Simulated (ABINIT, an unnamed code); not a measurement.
# SiC (Moissanite 3C): response to strain, field and displacements

Wanted: the second derivatives of the energy of SiC (Moissanite 3C) by strain, field and displacement.

Calculated with ABINIT 10.8.3; DFT LDA, scalar-relativistic, plane waves, PseudoDojo norm-conserving pseudopotentials.

Experimental background.

“On melting of silicon carbide under pressure” (2012, arxiv:1210.3244) quotes from earlier work for SiC, 3C polytype (zincblende) (single crystals from silicon oxide and carbon black reaction at 2800 K, annealed in air): lattice constant a (a of cubic 3C-SiC starting crystals) 4.357 Å [Starting-material characterisation; no method, uncertainty or temperature given].

“Infrared properties of SiC particles” (1999, arxiv:astro-ph/9903031) quotes from earlier work for SiC, 3C (beta, cubic zinc blende) (literature average; scatter up to 0.2): ε∞ (high-frequency dielectric constant) 6.49 [average of published experimental values; polytype label garbled in the row, 3C inferred …].

For SiC, beta-SiC (3C, zinc blende) (near-stoichiometric polycrystalline SiC fibers (Hi-S, SA, Sylramic; C/Si below 1.1), cross sections, 300 K), “Non-Destructive Mechanical Characterization of Sic Fibers by Raman Spectroscopy” (2007, arxiv:cond-mat/0701342) gives, by micro-Raman backscattering, 514.5 nm: Raman mode (TO at Gamma (degenerate TO1/TO2), approximate peak position) about 796 cm⁻¹ [polymer-derived SiC fibers with excess carbon and stacking disorder; satellite line near …].

For SiC, 3C (zinc blende) (high-purity CVD 3C-SiC wafer, 292 K), “Optical properties of silicon carbide for astrophysical applications I. New laboratory infrared reflectance spectra and optical constants” (2008, arxiv:0803.1210) gives, by FTIR reflectance, classical dispersion analysis: infrared mode (TO at Gamma) about 797.5 cm⁻¹ [TO position from reflectance band and dispersion fit; imperfect surface polish].

## (1) The structure

The structure is cubic, space group F-43m (No. 216). The conventional cell has a = 4.326 Å, b = 4.326 Å, c = 4.326 Å, α = 90.00°, β = 90.00°, γ = 90.00°. Nearest to Si lie 4 C at 1.87 Å. Nearest to C lie 4 Si at 1.87 Å. Farther neighbours are not listed.

## (2) Relaxation

The harmonic expansion needs vanishing forces, and a free crystal bears no stress, so cell and atoms are brought to rest. Stress is more sensitive to the basis than forces are: the last 3 Ha under the cutoff are smoothed with ecutsm.

The starting cell comes from a relaxation made beforehand in the unnamed code (LDA, PseudoDojo NC).

File relax.abi:

```
# relaxation
ionmov 2
optcell 2
dilatmx 1.08
ntime 40
tolmxf 1.0d-05
tolvrs 1.0d-14
prtwf 0
prtden 0
chksymtnons 0

# basis, mesh and filling
ecut 46.0
ecutsm 3.0
ngkpt 10 10 10
nshiftk 1
shiftk 0.0 0.0 0.0
istwfk *1
occopt 1
nband 4
nstep 100
diemac 9.0
prtebands 0
prtgsr 0
useylm 1

# cell and atoms
acell 5.78021213 5.78021213 5.78021213
rprim 
    0.0 0.7071067812 0.7071067812
    0.7071067812 0.0 0.7071067812
    0.7071067812 0.7071067812 0.0
ntypat 2
znucl 14 6
natom 2
typat 1 2
xred 
    0.0 0.0 0.0
    0.25 0.25 0.25
pp_dirpath "./pseudo"
pseudos "Si.upf, C.upf"
```

On the command line:

```bash
> OMP_NUM_THREADS=1 mpirun -n 4 abinit relax.abi > relax.log
```

Numbers of over 12 decimals in the logs are rounded to 6 here.

relax.abo, the main output file:

```text
[banners, grids, parts of the stress and lines that vanish by symmetry left out]
- input  file    -> relax.abi
- output file    -> relax.abo
- root for input  files -> relaxi
[...]
Symmetries : space group F-4 3 m (#216); Bravais cF (face-center cubic)
[...]
mpw =        2637          nfft =       64000          nkpt =          47
[...]
== DATASET  1 ==================================================================
[...]
cutoff_energies: {ecut:  46.0, pawecutdg:  -1.0, }
[...]
ETOT  1  -10.220580344189    -1.022E+01 1.636E-01 7.076E+02
 ETOT  2  -10.277074151800    -5.649E-02 1.759E-05 3.074E+02
 ETOT  3  -10.316702981083    -3.963E-02 6.379E-04 1.123E+00
 ETOT  4  -10.316833291136    -1.303E-04 1.471E-06 1.159E-02
 ETOT  5  -10.316834255414    -9.643E-07 1.931E-08 3.071E-04
[...]
ETOT 10  -10.316834288688    -5.507E-14 4.888E-18 2.921E-14
 ETOT 11  -10.316834288688     2.665E-13 5.141E-20 3.343E-16
 At SCF step   11       vres2   =  3.34E-16 < tolvrs=  1.00E-14 =>converged.
[...]
sigma(1 1)=  8.41964835E-08  sigma(3 2)=  0.00000000E+00
  sigma(2 2)=  8.41964835E-08  sigma(3 1)=  0.00000000E+00
  sigma(3 3)=  8.41964835E-08  sigma(2 1)=  0.00000000E+00
[...]
convergence: {deltae:  2.665E-13, res2:  3.343E-16, residm:  5.141E-20, diffor: null, }
etotal    :  -1.03168343E+01
[...]
At Broyd/MD step   1, gradients are converged :
[...]
sigma(1 1)=  8.41964835E-08  sigma(3 2)=  0.00000000E+00
  sigma(2 2)=  8.41964835E-08  sigma(3 1)=  0.00000000E+00
  sigma(3 3)=  8.41964835E-08  sigma(2 1)=  0.00000000E+00
[...]
- sigma(1 1)=  2.47714607E-03  sigma(3 2)=  0.00000000E+00
- sigma(2 2)=  2.47714607E-03  sigma(3 1)=  0.00000000E+00
- sigma(3 3)=  2.47714607E-03  sigma(2 1)=  0.00000000E+00
[...]
fcart     -0.0000000000E+00 -0.0000000000E+00 -0.0000000000E+00
           strten      8.4196483459E-08  8.4196483459E-08  8.4196483459E-08
================================================================================

[key lines of the parts left out:]
pressure_GPa:  -2.4771E-03
Total energy (etotal) [Ha]= -1.03168342886879E+01
```

The job ended after 7 s (4 MPI ranks of Intel Xeon at 2.70GHz, shared host; 26 s of CPU time).

Little changed from the start: no atom moved by 0.005 Å and no cell edge by 0.1 %.

Read from the output:

* volume per atom: 10.12 Å³
* pressure: -0.002477 GPa

## (3) Ground state

The response is built on these wavefunctions, so the potential is converged far more tightly than an energy would need. The mesh is shifted off Γ, since shifted meshes converge sums over the zone faster. ecutsm smooths the kinetic energy at the cutoff, which the strain response needs since the basis changes with the cell.

File gs.abi:

```
# ground state
tolvrs 1.0d-16
prtden 1
prtwf 1

# basis, mesh and filling
ecut 46.0
ecutsm 3.0
ngkpt 8 8 8
nshiftk 4
shiftk 
    0.5 0.5 0.5
    0.5 0.0 0.0
    0.0 0.5 0.0
    0.0 0.0 0.5
istwfk *1
occopt 1
nband 4
nstep 100
diemac 9.0
prtebands 0
prtgsr 0
useylm 1

# cell and atoms
acell 5.78021213 5.78021213 5.78021213
rprim 
    0.0 0.7071067812 0.7071067812
    0.7071067812 0.0 0.7071067812
    0.7071067812 0.7071067812 0.0
ntypat 2
znucl 14 6
natom 2
typat 1 2
xred 
    0.0 0.0 0.0
    0.25 0.25 0.25
pp_dirpath "./pseudo"
pseudos "Si.upf, C.upf"
```

On the command line:

```bash
> OMP_NUM_THREADS=1 mpirun -n 4 abinit gs.abi > gs.log
```

gs.abo, the main output file:

```text
[banners, grids, parts of the stress and lines that vanish by symmetry left out]
- input  file    -> gs.abi
- output file    -> gs.abo
- root for input  files -> gsi
[...]
Symmetries : space group F-4 3 m (#216); Bravais cF (face-center cubic)
[...]
mpw =        2052          nfft =       46656          nkpt =          60
[...]
== DATASET  1 ==================================================================
[...]
cutoff_energies: {ecut:  46.0, pawecutdg:  -1.0, }
[...]
ETOT  1  -10.216696329747    -1.022E+01 3.243E-01 5.027E+02
 ETOT  2  -10.279745494922    -6.305E-02 8.473E-05 2.088E+02
 ETOT  3  -10.316673437573    -3.693E-02 5.801E-04 1.033E+00
 ETOT  4  -10.316839484870    -1.660E-04 2.052E-06 7.208E-03
 ETOT  5  -10.316840284070    -7.992E-07 1.983E-08 3.346E-04
[...]
ETOT 10  -10.316840335399    -1.492E-13 9.556E-18 2.275E-14
 ETOT 11  -10.316840335398     2.149E-13 6.541E-20 7.589E-17
 At SCF step   11       vres2   =  7.59E-17 < tolvrs=  1.00E-16 =>converged.
[...]
sigma(1 1)=  1.35391178E-07  sigma(3 2)=  0.00000000E+00
  sigma(2 2)=  1.35391178E-07  sigma(3 1)=  0.00000000E+00
  sigma(3 3)=  1.35391178E-07  sigma(2 1)=  0.00000000E+00
[...]
convergence: {deltae:  2.149E-13, res2:  7.589E-17, residm:  6.541E-20, diffor: null, }
etotal    :  -1.03168403E+01
[...]
sigma(1 1)=  1.35391178E-07  sigma(3 2)=  0.00000000E+00
  sigma(2 2)=  1.35391178E-07  sigma(3 1)=  0.00000000E+00
  sigma(3 3)=  1.35391178E-07  sigma(2 1)=  0.00000000E+00
[...]
- sigma(1 1)=  3.98334597E-03  sigma(3 2)=  0.00000000E+00
- sigma(2 2)=  3.98334597E-03  sigma(3 1)=  0.00000000E+00
- sigma(3 3)=  3.98334597E-03  sigma(2 1)=  0.00000000E+00
[...]
fcart     -0.0000000000E+00 -0.0000000000E+00 -0.0000000000E+00
           strten      1.3539117763E-07  1.3539117763E-07  1.3539117764E-07
================================================================================

[key lines of the parts left out:]
pressure_GPa:  -3.9833E-03
```

Elapsed: 6.1 s, on 4 MPI ranks.

This step gave:

| Item | Value |
| --- | --- |
| pressure | -0.003983 GPa |

The cell stands at -0.0040 GPa, close enough for phonons.

## (4) The gap at rest

Empty bands on the ground state's density check that the gap assumed so far is there in this cell.

File gap.abi:

```
# empty bands on the ground state's density
iscf -2
getden_filepath "gso_DEN"
tolwfr 1.0d-12
nbdbuf 2
prtwf 0

# basis, mesh and filling
ecut 46.0
ecutsm 3.0
ngkpt 12 12 12
nshiftk 1
shiftk 0.0 0.0 0.0
istwfk *1
occopt 1
nband 8
nstep 100
diemac 9.0
prtebands 0
prtgsr 0
useylm 1

# cell and atoms
acell 5.78021213 5.78021213 5.78021213
rprim 
    0.0 0.7071067812 0.7071067812
    0.7071067812 0.0 0.7071067812
    0.7071067812 0.7071067812 0.0
ntypat 2
znucl 14 6
natom 2
typat 1 2
xred 
    0.0 0.0 0.0
    0.25 0.25 0.25
pp_dirpath "./pseudo"
pseudos "Si.upf, C.upf"
```

On the command line:

```bash
> OMP_NUM_THREADS=1 mpirun -n 4 abinit gap.abi > gap.log
```

gap.abo, the main output file:

```text
[banners, grids, parts of the stress and lines that vanish by symmetry left out]
- input  file    -> gap.abi
- output file    -> gap.abo
- root for input  files -> gapi
[...]
Symmetries : space group F-4 3 m (#216); Bravais cF (face-center cubic)
[...]
mpw =        2085          nfft =       46656          nkpt =          72
[...]
== DATASET  1 ==================================================================
[...]
cutoff_energies: {ecut:  46.0, pawecutdg:  -1.0, }
[...]
-outvars: echo values of variables after computation
            acell      5.7802121300E+00  5.7802121300E+00  5.7802121300E+00 Bohr
================================================================================
```

Run time: 6.8 s. Hardware: 4 MPI ranks.

Numbers from this step:

```yaml
gap_on_the_k_mesh: 1.311 eV
```

In this cell the gap on the mesh is 1.3 eV, indirect (smallest direct 4.6 eV), so fixed occupations hold.

## (5) Linear response at Γ

The derivative of the wavefunctions by k comes first, since the response to a field is built on it; then the field and the displacements that symmetry doesn't supply are solved at q = 0. Strain perturbations add the elastic and piezoelectric tensors.

It reads the wavefunctions written in step 3.

File dfpt_gamma.abi:

```
ndtset 2

# common to the responses
getwfk_filepath "gso_WFK"
kptopt 2
nqpt 1
qpt 0.0 0.0 0.0
asr 0
chneut 0

# d/dk
rfelfd1 2
rfdir1 1 1 1
iscf1 -3
tolwfr1 1.0d-20

# displacements, field, strain
rfphon2 1
rfatpol2 1 2
rfdir2 1 1 1
rfelfd2 3
getddk2 1
rfstrs2 3
tolvrs2 1.0d-10
prtwf2 0

# basis, mesh and filling
ecut 46.0
ecutsm 3.0
ngkpt 8 8 8
nshiftk 4
shiftk 
    0.5 0.5 0.5
    0.5 0.0 0.0
    0.0 0.5 0.0
    0.0 0.0 0.5
istwfk *1
occopt 1
nband 4
nstep 100
diemac 9.0
prtebands 0
prtgsr 0
useylm 1

# cell and atoms
acell 5.78021213 5.78021213 5.78021213
rprim 
    0.0 0.7071067812 0.7071067812
    0.7071067812 0.0 0.7071067812
    0.7071067812 0.7071067812 0.0
ntypat 2
znucl 14 6
natom 2
typat 1 2
xred 
    0.0 0.0 0.0
    0.25 0.25 0.25
pp_dirpath "./pseudo"
pseudos "Si.upf, C.upf"
```

On the command line:

```bash
> OMP_NUM_THREADS=1 mpirun -n 4 abinit dfpt_gamma.abi > dfpt_gamma.log
```

dfpt_gamma.abo, the main output file:

```text
[banners, grids, parts of the stress and lines that vanish by symmetry left out]
- input  file    -> dfpt_gamma.abi
- output file    -> dfpt_gamma.abo
- root for input  files -> dfpt_gammai
[...]
DATASET    1 : space group F-4 3 m (#216); Bravais cF (face-center cubic)
[...]
nfft =       46656          nkpt =        1024
[...]
DATASET    2 : space group F-4 3 m (#216); Bravais cF (face-center cubic)
[...]
nfft =       46656          nkpt =        1024
[...]
== DATASET  1 ==================================================================
[...]
cutoff_energies: {ecut:  46.0, pawecutdg:  -1.0, }
[...]
-  6.00000   4.00000  180309                  znucl, zion, pspdat
[...]
Perturbation : derivative vs k along direction   1
[...]
-ETOT  1  -13.935379448576     -1.394E+01 3.304E-01 0.000E+00
 ETOT  2  -13.980032397518     -4.465E-02 4.079E-03 0.000E+00
 ETOT  3  -13.980340195475     -3.078E-04 3.028E-05 0.000E+00
 ETOT  4  -13.980342987450     -2.792E-06 3.459E-07 0.000E+00
 ETOT  5  -13.980343016240     -2.879E-08 4.223E-09 0.000E+00
[...]
At SCF step   12   max residual=  1.00E-20 < tolwfr=  1.00E-20 =>converged.
[...]
Perturbation : derivative vs k along direction   2
[...]
-ETOT  1  -13.935379448408     -1.394E+01 3.304E-01 0.000E+00
[...]
At SCF step   12   max residual=  1.00E-20 < tolwfr=  1.00E-20 =>converged.
[...]
Perturbation : derivative vs k along direction   3
[...]
-ETOT  1  -13.935379448239     -1.394E+01 3.304E-01 0.000E+00
[...]
At SCF step   12   max residual=  1.00E-20 < tolwfr=  1.00E-20 =>converged.
[...]
1        1       1.9221018068   -0.0000000000
     1        2       0.9610509034    0.0000000000
     1        3       0.9610509034   -0.0000000000
     2        1       0.9610509034    0.0000000000
     2        2       1.9221018068    0.0000000000
     2        3       0.9610509034    0.0000000000
     3        1       0.9610509034   -0.0000000000
     3        2       0.9610509034    0.0000000000
     3        3       1.9221018068   -0.0000000000
[...]
== DATASET  2 ==================================================================
[...]
cutoff_energies: {ecut:  46.0, pawecutdg:  -1.0, }
[...]
Perturbation : displacement of atom   1   along direction   1
[...]
-ETOT  1   6.887896     -4.533E+01 3.132E-01 3.923E+02
[...]
At SCF step    9       vres2   =  8.08E-13 < tolvrs=  1.00E-10 =>converged.
[...]
Perturbation : displacement of atom   2   along direction   1
[...]
-ETOT  1   8.837607     -5.692E+02 1.609E+00 6.782E+03
[...]
At SCF step    9       vres2   =  6.69E-11 < tolvrs=  1.00E-10 =>converged.
[...]
Perturbation : homogeneous electric field along direction   1
[...]
-ETOT  1  -110.45749931475     -1.105E+02 5.209E+00 1.078E+04
[...]
At SCF step    9       vres2   =  6.71E-11 < tolvrs=  1.00E-10 =>converged.
[...]
-ETOT  1   2.314982     -6.509E+00 2.975E-01 1.573E+03
[...]
At SCF step    9       vres2   =  3.90E-11 < tolvrs=  1.00E-10 =>converged.
[...]
-ETOT  1   2.314926     -6.509E+00 2.975E-01 1.573E+03
[...]
-ETOT  1   2.314848     -6.509E+00 2.975E-01 1.573E+03
[...]
-ETOT  1   1.854894     -5.463E+00 7.873E-02 2.792E+03
[...]
-ETOT  1   1.854892     -5.463E+00 7.873E-02 2.792E+03
[...]
At SCF step    8       vres2   =  6.13E-12 < tolvrs=  1.00E-10 =>converged.
[...]
-ETOT  1   1.854899     -5.463E+00 7.873E-02 2.792E+03
[...]
ETOT  7   1.321067     -2.650E-10 6.020E-12 8.219E-09
 ETOT  8   1.321067     -3.396E-12 8.883E-14 6.052E-12
 At SCF step    8       vres2   =  6.05E-12 < tolvrs=  1.00E-10 =>converged.
[...]
Dielectric tensor, in cartesian coordinates,
[...]
1    4   1    4         6.8700048080        -0.0000000000
   1    4   2    4         0.0000000000        -0.0000000000
   1    4   3    4         0.0000000000        -0.0000000000
   2    4   1    4         0.0000000000        -0.0000000000
   2    4   2    4         6.8700048080        -0.0000000000
   2    4   3    4         0.0000000000        -0.0000000000
   3    4   1    4         0.0000000000        -0.0000000000
   3    4   2    4         0.0000000000        -0.0000000000
   3    4   3    4         6.8700048080        -0.0000000000
  Effective charges, in cartesian coordinates,
[...]
1    1   1    4         2.7222792377         0.0000000000
   2    1   1    4        -0.0000000000         0.0000000000
   3    1   1    4         0.0000000000         0.0000000000
   1    2   1    4        -2.7223430081         0.0000000000
   2    2   1    4        -0.0000000000         0.0000000000
[...]
Effective charges, in cartesian coordinates,
[...]
Rigid-atom elastic tensor , in cartesian coordinates,
[...]
Rigid-atom proper piezoelectric tensor, in cartesian coordinates,
[...]
2    4   2    6        -0.0158187358         0.0000000000
   2    4   3    6        -0.0000000000         0.0000000000
   3    4   1    5        -0.0000000000         0.0000000000
   3    4   2    5        -0.0000000000         0.0000000000
   3    4   3    5         0.0000000000         0.0000000000
   3    4   1    6         0.0000000000         0.0000000000
   3    4   2    6         0.0000000000         0.0000000000
   3    4   3    6        -0.0158187358         0.0000000000
  Phonon wavevector (reduced coordinates) :  0.00000  0.00000  0.00000
 Phonon energies in Hartree :
[...]
Phonon frequencies in cm-1    :
-  4.387967E-01  4.387968E-01  4.387971E-01  7.979694E+02  7.979694E+02
-  7.979694E+02
  Phonon at Gamma, with non-analyticity in the
[...]
Phonon energies in Hartree :
[...]
Phonon frequencies in cm-1    :
-  4.387967E-01  4.387968E-01  4.388223E-01  7.979694E+02  7.979694E+02
-  9.739357E+02
  Phonon at Gamma, with non-analyticity in the
[...]
Phonon energies in Hartree :
[...]
Phonon frequencies in cm-1    :
-  4.387967E-01  4.387971E-01  4.388220E-01  7.979694E+02  7.979694E+02
-  9.739357E+02
  Phonon at Gamma, with non-analyticity in the
[...]
Phonon energies in Hartree :
[...]
Phonon frequencies in cm-1    :
-  4.387968E-01  4.387971E-01  4.388219E-01  7.979694E+02  7.979694E+02
-  9.739357E+02
[...]
fcart2     0.0000000000E+00  0.0000000000E+00  0.0000000000E+00
           strten2     0.0000000000E+00  0.0000000000E+00  0.0000000000E+00
================================================================================
```

Wall time 7.6 min (4 MPI ranks).

Numbers from this step:

| Property | Result |
| --- | --- |
| miss of the charge sum rule | 6.38e-5 e |
| largest acoustic frequency at the zone centre before the sum rule | 0.44 cm⁻¹ |
| highest optical zone-centre mode (no LO-TO term) | 798.0 cm⁻¹ |
| lowest optical zone-centre mode | 798.0 cm⁻¹ |
| mean high-frequency dielectric constant | 6.87 |
| largest Born charge in size (third of the trace) | 2.722 e |

Born charge (rows field, columns displacement), before the sum rule (e), principal values of the symmetric part by kind of site:

| atom | atoms with these values | low | middle | high | mean |
| --- | --- | --- | --- | --- | --- |
| Si1 | 1 | 2.72 | 2.72 | 2.72 | 2.72 |
| C2 | 1 | -2.72 | -2.72 | -2.72 | -2.72 |

In full for C2:

```
-2.72  0.00  0.00
 0.00 -2.72  0.00
 0.00  0.00 -2.72
```

High-frequency dielectric tensor:

```
6.87 0.00 0.00
0.00 6.87 0.00
0.00 0.00 6.87
```

The acoustic modes at Γ come out as far as 0.4 cm⁻¹ from zero, where they should vanish, a small numerical error; the Born charges miss their sum rule by 6.4e-5 e, which is good.

(Continued in part 2 of 4.)

[Host names and launcher messages were left out of these logs when they were recorded.]

[Logs are printed without paths, hosts, clocks, repeated set-up lines and the standing remarks that a program may print on its own settings, such as how far it seeks lower states.]

[Hosts, paths, dates, database ids (printed as entryN), source tags and the programs' standing remarks are cut or masked in the printed files.]
